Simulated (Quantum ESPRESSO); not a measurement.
# CaC2: band edges, effective masses and transport, part 2 of 6

How do electrons and holes move in CaC2? Find the band edges, their curvature and the transport coefficients against doping.

Quantum ESPRESSO 7.5; DFT PBEsol, scalar-relativistic, plane waves, PseudoDojo stringent norm-conserving pseudopotentials.

So far, gap on the ground-state mesh (eV): step 2 (a first look on a coarse mesh) 2.34.

## Step 3: Relaxation

Band edges move by tens of meV for each per cent of volume, so cell and ions are relaxed before anything is read from the bands.

Input file relax.in:

```
&CONTROL
  calculation   = 'vc-relax'
  prefix        = 'x'
  outdir        = './tmp'
  pseudo_dir    = './pseudo'
  tprnfor       = .true.
  tstress       = .true.
  forc_conv_thr = 2.0d-05
  etot_conv_thr = 1.0d-07
  nstep         = 40
/
&SYSTEM
  ibrav       = 0
  nat         = 3
  ntyp        = 2
  ecutwfc     = 82.0
  occupations = 'fixed'
  nbnd        = 11
/
&ELECTRONS
  conv_thr         = 1.0d-11
  mixing_beta      = 0.7
  electron_maxstep = 100
/
&IONS
/
&CELL
  press_conv_thr = 0.1
/
ATOMIC_SPECIES
 Ca     40.0780  Ca.upf
 C      12.0110  C.upf
CELL_PARAMETERS angstrom
    -1.894877000    2.443261000    2.680131000
     1.894877000   -2.443261000    2.680131000
     1.894877000    2.443261000   -2.680131000
ATOMIC_POSITIONS crystal
 Ca     0.000000000   0.000000000   0.000000000
 C      0.371239000   0.500000000   0.871239000
 C      0.628761000   0.500000000   0.128761000
K_POINTS automatic
 8 8 8 0 0 0
```

Launch:

```console
> OMP_NUM_THREADS=1 mpirun -n 4 pw.x -nk 4 -in relax.in > relax.out
```

What it wrote:

```text
[banner, memory and clock lines left out]
Program PWSCF v.7.5

     Message from routine setup:
     using ibrav=0 with symmetry is DISCOURAGED, use correct ibrav instead

     G-vector sticks info

     bravais-lattice index     =            0
     lattice parameter (alat)  =       7.7325  a.u.
     unit-cell volume          =     334.9373 (a.u.)^3
     number of atoms/cell      =            3
     number of atomic types    =            2
     number of electrons       =        18.00
     number of Kohn-Sham states=           11
     kinetic-energy cutoff     =      82.0000  Ry
     charge density cutoff     =     328.0000  Ry
     scf convergence threshold =      1.0E-11
     mixing beta               =       0.7000
     number of iterations used =            8  plain     mixing
     energy convergence thresh.=      1.0E-07
     force convergence thresh. =      2.0E-05
     press convergence thresh. =      1.0E-01
     Exchange-correlation= PBESOL
                           (   1   4  10   8   0   0   0)
     nstep                     =           40

     celldm(1)=   7.732464  celldm(2)=   0.000000  celldm(3)=   0.000000
     celldm(4)=   0.000000  celldm(5)=   0.000000  celldm(6)=   0.000000

     crystal axes: (cart. coord. in units of alat)
               a(1) = (  -0.463086   0.597105   0.654993 )
               a(2) = (   0.463086  -0.597105   0.654993 )
               a(3) = (   0.463086   0.597105  -0.654993 )

     reciprocal axes: (cart. coord. in units 2 pi/alat)
               b(1) = (  0.000000  0.837373  0.763366 )
               b(2) = (  1.079712 -0.000000  0.763366 )
               b(3) = (  1.079712  0.837373  0.000000 )

     PseudoPot. # 1 for Ca read from file:
     ./pseudo/Ca.upf
     Pseudo is Norm-conserving + core correction, Zval = 10.0
     Using radial grid of 1746 points,  6 beta functions with:
                l(1) =   0
                l(2) =   0
                l(3) =   1
                l(4) =   1
                l(5) =   2
                l(6) =   2

     PseudoPot. # 2 for C  read from file:
     ./pseudo/C.upf
     Pseudo is Norm-conserving + core correction, Zval =  4.0
     Using radial grid of 1248 points,  4 beta functions with:
                l(1) =   0
                l(2) =   0
                l(3) =   1
                l(4) =   1

     atomic species   valence    mass     pseudopotential
     Ca               10.00    40.07800     Ca( 1.00)
     C                 4.00    12.01100     C ( 1.00)

      8 Sym. Ops., with inversion, found

   Cartesian axes

     site n.     atom                  positions (alat units)
         1        Ca     tau(   1) = (   0.0000000   0.0000000   0.0000000  )
         2        C      tau(   2) = (   0.4630864   0.4433374  -0.0000000  )
         3        C      tau(   3) = (  -0.0000000   0.1537677   0.6549935  )

     number of k points=    95
                       cart. coord. in units 2pi/alat
        k(    1) = (   0.0000000   0.0000000   0.0000000), wk =   0.0039062
        k(    2) = (   0.1349640   0.1046717   0.0000000), wk =   0.0156250
        k(    3) = (   0.2699281   0.2093434   0.0000000), wk =   0.0156250
        k(    4) = (   0.4048921   0.3140150   0.0000000), wk =   0.0156250
        k(    5) = (  -0.5398561  -0.4186867   0.0000000), wk =   0.0078125
        k(    6) = (   0.1349640  -0.0000000   0.0954208), wk =   0.0156250
        k(    7) = (   0.2699281   0.1046717   0.0954208), wk =   0.0312500
        k(    8) = (   0.4048921   0.2093434   0.0954208), wk =   0.0312500
        k(    9) = (   0.5398561   0.3140150   0.0954208), wk =   0.0312500
        k(   10) = (  -0.4048921  -0.4186867   0.0954208), wk =   0.0312500
        k(   11) = (  -0.2699281  -0.3140150   0.0954208), wk =   0.0312500
        k(   12) = (  -0.1349640  -0.2093434   0.0954208), wk =   0.0312500
        k(   13) = (   0.0000000  -0.1046717   0.0954208), wk =   0.0156250
        k(   14) = (   0.2699281  -0.0000000   0.1908416), wk =   0.0156250
        k(   15) = (   0.4048921   0.1046717   0.1908416), wk =   0.0312500
        k(   16) = (   0.5398561   0.2093434   0.1908416), wk =   0.0312500
[...]
Dense  grid:    33695 G-vectors     FFT dimensions: (  45,  45,  45)

     Initial potential from superposition of free atoms

     starting charge      17.9952, renormalised to      18.0000
     Starting wfcs are   13 randomized atomic wfcs

     per-process dynamical memory:    42.0 Mb

     Self-consistent Calculation

     iteration #  1     ecut=    82.00 Ry     beta= 0.70
     Davidson diagonalization with overlap
     ethr =  1.00E-02,  avg # of iterations =  3.5

     total energy              =    -101.09802075 Ry
     estimated scf accuracy    <       0.50230542 Ry

     iteration #  2     ecut=    82.00 Ry     beta= 0.70
     Davidson diagonalization with overlap
     ethr =  2.79E-03,  avg # of iterations =  4.4

     total energy              =    -101.24213914 Ry
     estimated scf accuracy    <       0.19229241 Ry

     iteration #  3     ecut=    82.00 Ry     beta= 0.70
     Davidson diagonalization with overlap
     ethr =  1.07E-03,  avg # of iterations =  2.4

     total energy              =    -101.28470229 Ry
     estimated scf accuracy    <       0.00166677 Ry

     iteration #  4     ecut=    82.00 Ry     beta= 0.70
     Davidson diagonalization with overlap
     ethr =  9.26E-06,  avg # of iterations =  9.7

     total energy              =    -101.28790074 Ry
     estimated scf accuracy    <       0.00168602 Ry

     iteration #  5     ecut=    82.00 Ry     beta= 0.70
     Davidson diagonalization with overlap
     ethr =  9.26E-06,  avg # of iterations =  2.8

     total energy              =    -101.28806561 Ry
     estimated scf accuracy    <       0.00010397 Ry

     iteration #  6     ecut=    82.00 Ry     beta= 0.70
     Davidson diagonalization with overlap
     ethr =  5.78E-07,  avg # of iterations =  6.1

     total energy              =    -101.28813690 Ry
     estimated scf accuracy    <       0.00004229 Ry

     iteration #  7     ecut=    82.00 Ry     beta= 0.70
     Davidson diagonalization with overlap
     ethr =  2.35E-07,  avg # of iterations =  2.2

     total energy              =    -101.28814400 Ry
     estimated scf accuracy    <       0.00000104 Ry

     iteration #  8     ecut=    82.00 Ry     beta= 0.70
     Davidson diagonalization with overlap
     ethr =  5.76E-09,  avg # of iterations =  4.9

     total energy              =    -101.28814512 Ry
     estimated scf accuracy    <       0.00000009 Ry

     iteration #  9     ecut=    82.00 Ry     beta= 0.70
[...]
estimated scf accuracy    <       0.00000002 Ry

     iteration # 10     ecut=    82.00 Ry     beta= 0.70
     Davidson diagonalization with overlap
     ethr =  8.89E-11,  avg # of iterations =  3.9

     total energy              =    -101.28932228 Ry
     estimated scf accuracy    <          2.0E-10 Ry

     iteration # 11     ecut=    82.00 Ry     beta= 0.70
     Davidson diagonalization with overlap
     ethr =  1.14E-12,  avg # of iterations =  5.3

     total energy              =    -101.28932228 Ry
     estimated scf accuracy    <          4.6E-11 Ry

     iteration # 12     ecut=    82.00 Ry     beta= 0.70
     Davidson diagonalization with overlap
     ethr =  2.53E-13,  avg # of iterations =  3.3

     total energy              =    -101.28932228 Ry
     estimated scf accuracy    <          4.6E-13 Ry

     iteration # 13     ecut=    82.00 Ry     beta= 0.70
     Davidson diagonalization with overlap
     ethr =  1.00E-13,  avg # of iterations =  3.0

     total energy              =    -101.28932228 Ry
     estimated scf accuracy    <          2.9E-12 Ry

     iteration # 14     ecut=    82.00 Ry     beta= 0.70
     Davidson diagonalization with overlap
     ethr =  1.00E-13,  avg # of iterations =  1.0

     total energy              =    -101.28932228 Ry
     estimated scf accuracy    <          2.1E-13 Ry

     iteration # 15     ecut=    82.00 Ry     beta= 0.70
     Davidson diagonalization with overlap
     ethr =  1.00E-13,  avg # of iterations =  1.0

     End of self-consistent calculation

[...]
k = 0.2742 0.2111-0.0000 (  4004 PWs)   bands (ev):

[...]
k = 0.4113 0.3167-0.0000 (  4021 PWs)   bands (ev):

[...]
k =-0.1371-0.4222 0.2917 (  4020 PWs)   bands (ev):

[...]
k = 0.0000-0.3167 0.2917 (  4020 PWs)   bands (ev):

[...]
k = 0.1371-0.2111 0.2917 (  4012 PWs)   bands (ev):

[...]
k = 0.2742-0.1056 0.2917 (  4013 PWs)   bands (ev):

[...]
k =-0.4113 0.1056-0.3889 (  4013 PWs)   bands (ev):

[...]
k =-0.2742 0.2111-0.3889 (  4025 PWs)   bands (ev):

[...]
k =-0.1371 0.3167-0.3889 (  4016 PWs)   bands (ev):

[...]
k =-0.0000 0.0000 0.1944 (  4015 PWs)   bands (ev):

[...]
k = 0.5484 0.3167 0.2917 (  4036 PWs)   bands (ev):

[...]
k = 0.6854 0.4222 0.2917 (  4032 PWs)   bands (ev):

[...]
k =-0.2742-0.3167 0.2917 (  4024 PWs)   bands (ev):

[...]
k =-0.0000-0.1056 0.2917 (  4026 PWs)   bands (ev):

[...]
k = 0.1371-0.0000 0.2917 (  4010 PWs)   bands (ev):

[...]
k = 0.5484 0.2111 0.3889 (  4032 PWs)   bands (ev):

[...]
k = 0.6854 0.3167 0.3889 (  4034 PWs)   bands (ev):

[...]
k = 0.8225 0.4222 0.3889 (  4024 PWs)   bands (ev):

[...]
k = 0.0000-0.2111 0.3889 (  4022 PWs)   bands (ev):

[...]
k = 0.1371-0.1056 0.3889 (  4023 PWs)   bands (ev):

[...]
k = 0.2742-0.0000 0.3889 (  4017 PWs)   bands (ev):

[...]
k =-0.6854 0.0000-0.2917 (  4029 PWs)   bands (ev):

[...]
k = 0.0000 0.4222-0.1944 (  4015 PWs)   bands (ev):

[...]
k = 0.0000 0.3167-0.0972 (  4007 PWs)   bands (ev):

[...]
k = 0.1371 0.4222-0.0972 (  4021 PWs)   bands (ev):

[...]
k =-0.0000 0.2111-0.0000 (  4001 PWs)   bands (ev):

[...]
k = 0.1371 0.3167-0.0000 (  4016 PWs)   bands (ev):

[...]
k = 0.2742 0.4222 0.0000 (  4021 PWs)   bands (ev):

[...]
k =-0.5484-0.2111 0.0000 (  4022 PWs)   bands (ev):

[...]
k = 0.5484 0.4222 0.3889 (  4032 PWs)   bands (ev):

[...]
k =-0.0000 0.0000 0.3889 (  4034 PWs)   bands (ev):

[...]
k =-0.0000-0.1056 0.4861 (  4019 PWs)   bands (ev):

[...]
k = 0.1371-0.0000 0.4861 (  4023 PWs)   bands (ev):

[...]
k =-0.9596-0.1056-0.1944 (  4028 PWs)   bands (ev):

[...]
k =-0.8225-0.0000-0.1944 (  4025 PWs)   bands (ev):

[...]
k = 0.0000 0.5278-0.0972 (  4035 PWs)   bands (ev):

[...]
k =-0.9596-0.2111-0.0972 (  4043 PWs)   bands (ev):

[...]
k =-0.8225-0.1056-0.0972 (  4030 PWs)   bands (ev):

[...]
k =-0.6854 0.0000-0.0972 (  4031 PWs)   bands (ev):

[...]
k =-0.0000 0.4222-0.0000 (  4027 PWs)   bands (ev):

[...]
k = 0.1371 0.5278-0.0000 (  4034 PWs)   bands (ev):

[...]
k =-0.8225-0.2111-0.0000 (  4043 PWs)   bands (ev):

[...]
k =-0.6854-0.1056 0.0000 (  4041 PWs)   bands (ev):

[...]
k =-0.5484-0.0000-0.0000 (  4024 PWs)   bands (ev):

   -33.6919 -14.8671 -14.8464 -14.8327  -7.4401   1.2050   2.0209   3.1824
     4.2126   8.5927  10.0047

          k =-0.0000-0.0000 0.5833 (  4046 PWs)   bands (ev):

   -33.6962 -14.9136 -14.8947 -14.7208  -7.4478   1.1966   2.0219   3.5275
     3.7187   8.9802   9.2022

          k =-1.0967-0.1056-0.0972 (  4054 PWs)   bands (ev):

   -33.6951 -14.9210 -14.8948 -14.7237  -7.4650   0.9553   2.2962   3.6530
     3.6737   8.9881   9.5605

          k =-0.9596 0.0000-0.0972 (  4046 PWs)   bands (ev):

   -33.6937 -14.9096 -14.8977 -14.7470  -7.4498   1.1026   2.2780   3.3871
     3.6027   9.3214   9.4594

          k = 0.0000 0.6333 0.0000 (  4057 PWs)   bands (ev):

   -33.6961 -14.9054 -14.8985 -14.7201  -7.4782   0.6694   2.4769   3.5836
     4.1087   9.1707  10.1322

          k =-0.9596-0.1056 0.0000 (  4046 PWs)   bands (ev):

   -33.6936 -14.9046 -14.9009 -14.7471  -7.4617   0.9632   2.4189   3.3676
     3.7495   9.2763   9.7622

          k =-0.8225 0.0000 0.0000 (  4032 PWs)   bands (ev):

   -33.6913 -14.8918 -14.8808 -14.8015  -7.4245   1.0523   2.5566   2.7979
     3.8310   9.7887  10.3541

          k =-1.0967-0.8445-0.7777 (  4086 PWs)   bands (ev):

   -33.6940 -14.9146 -14.9089 -14.7271  -7.4787   1.0997   2.3180   3.4460
     3.6737   8.9153   9.4368

     highest occupied, lowest unoccupied level (ev):     4.5858    6.7279

!    total energy              =    -101.28932228 Ry
     estimated scf accuracy    <          7.5E-14 Ry

     The total energy is the sum of the following terms:
     one-electron contribution =     -30.34494057 Ry
     hartree contribution      =      21.15153604 Ry
     xc contribution           =     -22.85265064 Ry
     ewald contribution        =     -69.24326711 Ry

     convergence has been achieved in  15 iterations

     Forces acting on atoms (cartesian axes, Ry/au):

     atom    1 type  1   force =     0.00000000   -0.00000000   -0.00000000
     atom    2 type  2   force =    -0.00000000    0.00001705   -0.00000000
     atom    3 type  2   force =     0.00000000   -0.00001705    0.00000000

     Total force =     0.000024     Total SCF correction =     0.000000

     Computing stress (Cartesian axis) and pressure

          total   stress  (Ry/bohr**3)                   (kbar)     P=       -0.23
  -0.00000149   0.00000000   0.00000000           -0.22        0.00        0.00
   0.00000000  -0.00000162   0.00000000            0.00       -0.24        0.00
   0.00000000  -0.00000000  -0.00000155            0.00       -0.00       -0.23

     XML data file, charge density, pseudopotentials, collected wavefunctions
```

Wall time 4.6 min (4 MPI ranks of Arm Neoverse V1, shared host); peak memory 0.09 GiB.

The steps of the relaxation:

```tsv
step	energy less that of the first step (eV)	largest force (eV/Å)	volume (Å³)
1	0.0000	0.1525	49.63
2	-0.0076	0.0827	49.07
3	-0.0139	0.3751	48.18
4	-0.0158	0.2294	47.36
5	-0.0164	0.0183	47.57
6	-0.0164	0.0021	47.58
7	-0.0165	0.0031	47.58
8	-0.0165	0.0024	47.57
9	-0.0165	0.0001	47.56
10	-0.0165	0.0012	47.56
11	-0.0165	0.0016	47.56
12	-0.0165	0.0008	47.56
13	-0.0165	0.0002	47.56
14	-0.0160	0.0004	47.56
```

```tsv
conventional cell, symmetrised	before	after	change
a (Å)	3.790	3.731	-1.5 %
b (Å)	4.887	4.846	-0.8 %
c (Å)	5.360	5.261	-1.8 %
volume (Å³/atom)	16.54	15.85	-4.2 %
```

The relaxed structure:

```
CELL_PARAMETERS angstrom
-1.86552 2.42279 2.63057
1.86552 -2.42279 2.63057
1.86552 2.42279 -2.63057
ATOMIC_POSITIONS crystal
Ca 0.00000 0.00000 0.00000
C 0.37016 0.50000 0.87016
C 0.62984 0.50000 0.12984
```

Numbers from this step:

```
free energy                  : -1378.1114 eV
energy per atom              : -459.3705 eV
volume per atom              : 15.85 Å³
pressure                     : -0.02300 GPa
gap on the ground-state mesh : 2.142 eV
```

The relaxation ends with a largest force of 4.4e-4 eV/Å.

[end of part 2 of 6]

[Launcher and loader lines and one remark on files are left out of these logs.]

[Logs are printed without paths, hosts, clocks, repeated set-up lines and the standing remarks that a program may print on its own settings, such as how far it seeks lower states.]

[Hosts, paths, dates, database ids (printed as entryN), source tags and the programs' standing remarks are cut or masked in the printed files.]
